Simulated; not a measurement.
# Br_N (+2) in a 72-atom cell of AlN (P6_3mc), part 2 of 2

Wanted: the geometry of Br_N at charge +2 in AlN (P6_3mc), and the states that it brings. We take a cell of 72 host atoms with 1 N taken out and 1 Br put in.

Plane-wave PAW DFT, r2SCAN; relaxation and single points of a defect supercell at fixed charge in a uniform background.

So far: The structure; Relaxing the atoms, r2SCAN.

**3. Single point**

Level of this step: plane-wave PAW DFT, r2SCAN; single point of a charged defect supercell on the structure relaxed with r2SCAN; PAW set soft_1.

The relaxed structure is kept and the sampling changed to a 2×2×2 shifted mesh. This run also reports how far each state near the gap is spread.

The sampling is now a 2×2×2 shifted mesh.

The input, qp2.point/input.yaml:

```yaml
crystal:
  checkpoint: "../qp2.relax.run"
  host: checkpoint
total_charge: 2
basis:
  ecutwfc: 500
  xc_grid: 2
hamiltonian:
  xc: r2scan
  pseudopotentials: { kind: paw, paw: { folder: soft_1 } }
kpoints:
  mp_grid: { grid: [2, 2, 2], shift: [0.5, 0.5, 0.5] }
scf:
  occupations: { method: fermi_dirac, width: 0.01 }
  max_iter: 80
output:
  forces: true
  eigenvalues: true
  charged_corrections:
    epsilon: [4.49, 4.49, 4.72]
    static_epsilon: [8.15, 8.15, 9.65]
    defect_position: [0.555556, 0.444444, 0.440398]
  eigenstates: { localisation: true }
  populations: true
  band_densities: [{ bands: [v1, v1] }, { bands: [c1, c1] }]
  write_density: true
  write_potential: true
  volumetric_format: npy
  elf: true
checkpoint:
  read: "../qp2.relax.run"
  write: "../qp2.point.run"
  compress: false
  write_wavefunctions: false
  write_every: 100000
```

Command:

```bash
$ dft run input.yaml --threads 4 --pin off --max-ram 7536MiB --backend cpu --events-out ev --progress --plain --runs-dir out
```

Numbers of over 12 decimals in the logs are rounded to 6 here.

Output:

```text
[...]
crystal.checkpoint: the structure is that of <dir>, a `relax` run, at its step 10: its result, under r2scan at a charge of 2 e; 72 atoms read, 0 with a starting moment; crystal.structure_sha256 for this input is
[...]
Crystal: 72 atoms, lattice volume = 748.907 Å³
Basis set: ecut = 500 eV, 18913 PW (Γ), exchange–correlation on 144×144×150 points (8 copies of the dense FFT grid, shifted against one another)
Bands: 216, of which v1, the nominal top of the filled ones, is band 144 counted from 1 (143 counted from 0)
Symmetry: 1 space group operations
[...]
k-points: 4 of 8 (time reversal used)
[...]
SCF iter   6: F=-35847.500475 eV  HF=-35847.500475 eV  |F-HF|=1.11e-8  |Δ(HF+E_count)|=   2.96e-7  Δρ=2.76e-6  dr2=3.93e-8  dr2_τ=4.36e-9  ethr=3.47e-11  ⟨swp⟩=10.5  Hψ=6109  notcnv=0
SCF 1 converged in 6 iterations: F = -35847.500475 eV  dr2 = 3.93e-8
[...]
SCF converged after 6 iterations
Free energy (F): -35847.500475 eV
[...]
Internal energy: -35847.500475 eV  (E = F + TS)
E sigma→0 (E₀):  -35847.500475 eV
Fermi energy:    9.676935 eV
[...]
--- Forces (eV/Å), atoms counted from 1 ---
  atom   1  Al     0.02079438    -0.02619347    -0.01615806
  atom   2  Al    -0.02281949     0.01031458    -0.01931127
  atom   3  N      0.06729838    -0.02654511     0.05015804
  [... 22 atoms left out ...]
  atom  26  Al    -0.03262090     0.00448941    -0.01493103
  atom  27  N      0.03864730    -0.01980778     0.01917743
  [... 5 atoms left out ...]
  atom  33  Al     0.03414750    -0.01947396    -0.00996665
  atom  34  Al    -0.02686061     0.01871372    -0.04232318
  atom  35  Br    -0.00612759     0.00525012    -0.02548749
  [... 7 atoms left out ...]
  atom  43  N      0.02989707    -0.04493608     0.03234047
  [... 14 atoms left out ...]
  atom  58  Al    -0.02015642     0.02711701    -0.01512495
  atom  59  N      0.03721719    -0.02282789     0.02149340
  [... 7 atoms left out ...]
  atom  67  N      0.05695992    -0.04509892     0.05085561
  [... 5 atoms left out ...]
  max |Σ_I F_I| component: 1.29e-2 eV/Å
[...]
F Makov-Payne    = n/a  (the rows are of the electrons' constant alone; dft place-levels tells what screens the charge)
[...]
--- Band table (eV) ---
[...]
[... further k-points left out ...]
--- Löwdin populations: 72 sites ---
  site symbol       q [e]
     0     Al      1.8390
     1     Al      1.8345
     2      N      6.0599
  [... 22 atoms left out ...]
    25     Al      1.9297
    26      N      6.0603
  [... 5 atoms left out ...]
    32     Al      1.9205
    33     Al      1.9300
    34     Br      6.7339
  [... 7 atoms left out ...]
    42      N      6.0600
  [... 14 atoms left out ...]
    57     Al      1.9297
    58      N      6.0603
  [... 7 atoms left out ...]
    66      N      6.0599
  [... 5 atoms left out ...]
  spilling = 0.008426 (of n_electrons = 288.000000)
--- Band densities, each state counted as filled ---
  window                                       electrons  max residual (eV)  cut levels
  bands: [v1, v1]                               2.000000             3.3e-9           0
  bands: [c1, c1]                               2.000000             7.9e-5           0
```

Wall time 78 s (4 threads of Arm Neoverse V2, shared host); peak memory 3.9 GiB.

In the SCF lines HF is the Harris–Foulkes energy and dr2 the Hartree energy of the density residual, in eV; the loop may stop once dr2 is under the threshold and the program's other checks hold. Hψ counts applications of the Hamiltonian.

Under r2SCAN at a 2×2×2 shifted mesh the largest force component on this structure is 0.07 eV/Å.

States next to the filling edge at the first k-point, on the run's own zero (eigenstates.tsv). The participation number counts the atoms that a state is spread over, of 72; bands count from 0.

```
spin  band  energy (eV)  occupation  participation  largest share on  share
both   138        6.575        2.00           38.1               N36   0.05
both   139        6.598        2.00           36.3                N7   0.06
both   140        6.757        2.00           37.9               N60   0.05
both   141        6.776        2.00           39.0               N20   0.05
both   142        6.825        2.00           36.2               N12   0.04
both   143        6.925        2.00           41.1               N51   0.04
both   144       12.547        0.00           28.9              Al26   0.08
both   145       12.816        0.00           32.5              Al34   0.10
both   146       12.956        0.00           35.9              Al58   0.08
both   147       13.088        0.00           55.8              Br35   0.04
both   148       13.187        0.00           60.8              Br35   0.04
```

Under r2SCAN at the first k-point of a 2×2×2 shifted mesh, the highest filled state is spread over 41 of 72 atoms, and the lowest empty one, 5.62 eV above it, is spread over 29 of 72 atoms.

Löwdin populations of the atoms near the centre, and their excess over far atoms of the same element, which can also hold differences between inequivalent host sites (the log counts sites from 0):

| atom | distance from the centre (Å) | electrons | excess |
| --- | --- | --- | --- |
| Br35 | 0.13 | 6.734 | - |
| Al58 | 2.28 | 1.930 | 0.081 |
| Al26 | 2.28 | 1.930 | 0.081 |
| Al34 | 2.29 | 1.930 | 0.081 |
| Al33 | 2.62 | 1.920 | 0.071 |
| N59 | 3.12 | 6.060 | 0.003 |
| N27 | 3.12 | 6.060 | 0.003 |
| N67 | 3.13 | 6.060 | 0.002 |

Smooth density of the highest filled band in the ac plane at fractional y = 0.444, through the centre, with atoms of Al and N and Br within 0.45 Å of it.

Ten steps, logarithmic in the rise over the least value, from '0' (-0.001 Å⁻³) to '9' (0.056 Å⁻³), each cell a mean:
```
21246997421235764212358985
21246986321135664211247974
21246986321124553211258985
21135665311123332111246764
22222333211111221111123432
33332111122211111222221112
34432111222211111223221112
23322111122221111222221112
33321111122221111222211112
23321111112111111122111111
12112333211112222111123332
21235665321223443211246653
21236885321234443211247874
21135885311232023211247863
21135886321234444211247864
11124554211124443211235542
22222332222112221122123321
33332111233321112233321112
33332111233322112333321112
23332111222221112233322112
34332111222211111223221112
23321111122211111122211111
11123443211112332111124432
21235776421234653211357764
```
Columns run along a (9.3 Å), rows up along c (10.0 Å). Atoms in or near the plane, at fractional coordinates: Al at (0.22, 0.25), N at (0.22, 0.44), Al at (0.22, 0.75), N at (0.22, 0.94), Al at (0.56, 0.18), Br at (0.56, 0.43), Al at (0.56, 0.76), N at (0.55, 0.95), Al at (0.89, 0.25), N at (0.89, 0.44), Al at (0.89, 0.75), N at (0.89, 0.94).

Smooth density of the lowest empty band in the ac plane at fractional y = 0.444, through the centre, with atoms of Al and N and Br within 0.45 Å of it.

Ten steps, logarithmic in the rise over the least value, from '0' (0.000 Å⁻³) to '9' (0.055 Å⁻³), each cell a mean:
```
11113543112025664111124442
11114653012048995112114653
12112442123215662233213431
22221111134443234554211101
33332101134565446654210013
33343100113555446653100023
21233110001344345420000123
11122221011123343211002222
12111332001112333222113321
12211222111112223333222221
22210001111111112333311000
22223554221112211233345653
22236887421012321012368985
21125676311011011001257764
00002322111112111000023321
11111211111122221001122221
11112122211112221111222222
10011001210012222111221011
00000001100001111101110000
00001110000000000000001111
11111111000133333200001111
22221111112345554321111111
22221001123344443322110001
22211121122211221122112111
```
Columns run along a (9.3 Å), rows up along c (10.0 Å). Atoms in or near the plane, at fractional coordinates: Al at (0.22, 0.25), N at (0.22, 0.44), Al at (0.22, 0.75), N at (0.22, 0.94), Al at (0.56, 0.18), Br at (0.56, 0.43), Al at (0.56, 0.76), N at (0.55, 0.95), Al at (0.89, 0.25), N at (0.89, 0.44), Al at (0.89, 0.75), N at (0.89, 0.94).

ELF in the ac plane at fractional y = 0.444, through the centre, with atoms of Al and N and Br within 0.45 Å of it. It is the smooth field of the valence electrons, not physical close to the nuclei.

Ten even steps from '_' (0.02) to '@' (0.90), each cell a mean:
```
**::==%%@@++++%%%%==..**@@##::++@@%%--::##@@##==##@@
**..==%%%%----%%%%==..++%%##==**%%##::::##@@++::**%%
==..::##@@%%%%%%**::__--##%%@@@@%%++....++%%%%%%@@%%
..__..==##@@%%##--..__..--**%%##++::____::++%%@@%%++
::::::....::::....::--::..........::::::::..::::::..
******==________++**##**==__..__::**##****::______::
%%%%%%##::____::##%%%%%%**..____==##%%%%%%==______++
########--____--**######**::__..==########==..__..++
++****==::____..==++**++--..____::==****++::..__..--
::==--..______....::--::..________..::--::..______..
......::--==++==::......--==++++--::......--======::
==..::##%%%%%%%%##--..++%%@@%%@@%%**--..++%%%%%%%%##
##::==%%@@++++%%%%==::##@@##--++@@%%==::##@@##==##@@
**..==%%%%----%%%%--::##@@==__..%%%%==..**%%++::**@@
==..::**%%%%%%%%**::..**@@##==**@@##--__==%%@@%%@@%%
..__..--##@@@@##--____--##@@@@@@%%==..__::**%%@@%%++
::::::....::--::........::**%%##==..........::--::..
******==________==++++==::..::::..--==++++..______--
%%%%%%##::____::**%%####++______--####%%##==______++
########--____--**##%%%%++__..__--##%%####++..__..++
++****==::____::==******==______::******++--..__..--
::----..________..--==--::::--::::::----::..______..
......::--====--::....::--**####==::......::======--
==..--##%%%%%%%%**::..==##%%%%%%%%**::..++%%%%%%%%%%
```
Columns run along a (9.3 Å), rows up along c (10.0 Å). Atoms in or near the plane, at fractional coordinates: Al at (0.22, 0.25), N at (0.22, 0.44), Al at (0.22, 0.75), N at (0.22, 0.94), Al at (0.56, 0.18), Br at (0.56, 0.43), Al at (0.56, 0.76), N at (0.55, 0.95), Al at (0.89, 0.25), N at (0.89, 0.44), Al at (0.89, 0.75), N at (0.89, 0.94).

From the caveats of place-levels on the r2SCAN run of this state at a 2×2×2 shifted mesh, each cut to its opening words:

- charge +2: it parts from the run at its places by a charge that spreads by about 2.5 Å along one vector (1.4 Å or more is wide), by its potential at epsilon [4.49, 4.49, [...]
- charge +2: the far atoms show a dipole or second moment of the defect's charge, for which the correction takes or leaves out 0.07 eV: further moments aren't read, and the [...]
- charge +2: its displacements don't fall off away from the defect: farther atoms stand 0.025 Å off the host's places

**4. What came out**

```yaml
charge: +2
total_moment: none, the run has no spin polarisation
energy_gained_in_the_first_finished_relaxation_of_this_state_as_set_up: 15.01 eV, from the randomly displaced start
largest_displacement_from_the_ideal_sites: 0.72 Å
neighbours_of_br35: Al 2.33, Al 2.33, Al 2.33, Al 2.49, N 3.05, N 3.05, N 3.05 Å
move_of_br35_off_its_site: 0.13 Å
highest_filled_state_at_the_first_k_point: spread over 41 of 72 atoms
lowest_empty_state_at_the_first_k_point: 5.62 eV above it, spread over 29 of 72 atoms
```

In words: At charge +2 the cell relaxes by 15.01 eV from its start (a figure that depends in part on that start) in its first finished relaxation; after the last one (r2SCAN) atoms stand up to 0.72 Å from the ideal sites; at the first k-point the highest filled state is spread over 41 of 72 atoms and the lowest empty one lies 5.62 eV above it. place-levels (r2SCAN) holds charge +2 at 0 μB, and puts (+2/+1) at 4.68 eV (no change of the lowest state) above the valence top, with a gap of 4.88 eV. The energy fell by 15.008 eV from the randomly displaced start; against the sites as typed, Al33 ends farthest off, by 0.72 Å, once the mean shift is taken out. Against a neutral run at the same places, place-levels reads the difference in charge as wide (2.50 Å where it is widest against the cell, wide from 1.40 Å); the carrier so read can be that of either run. Limits: r2SCAN makes the gap too small and tends to spread out bound carriers.

[Logs are printed without paths, hosts, clocks, repeated set-up lines and the standing remarks that a program may print on its own settings, such as how far it seeks lower states.]

[Hosts, paths, dates, database ids (printed as entryN), source tags and the programs' standing remarks are cut or masked in the printed files.]

[A defect's name tells the site on which it was built; relaxed atoms can leave that site.]

[For some hosts the program warned that the k-mesh of the response run may be too coarse for force constants and the static dielectric constant; such warnings are not shown here.]
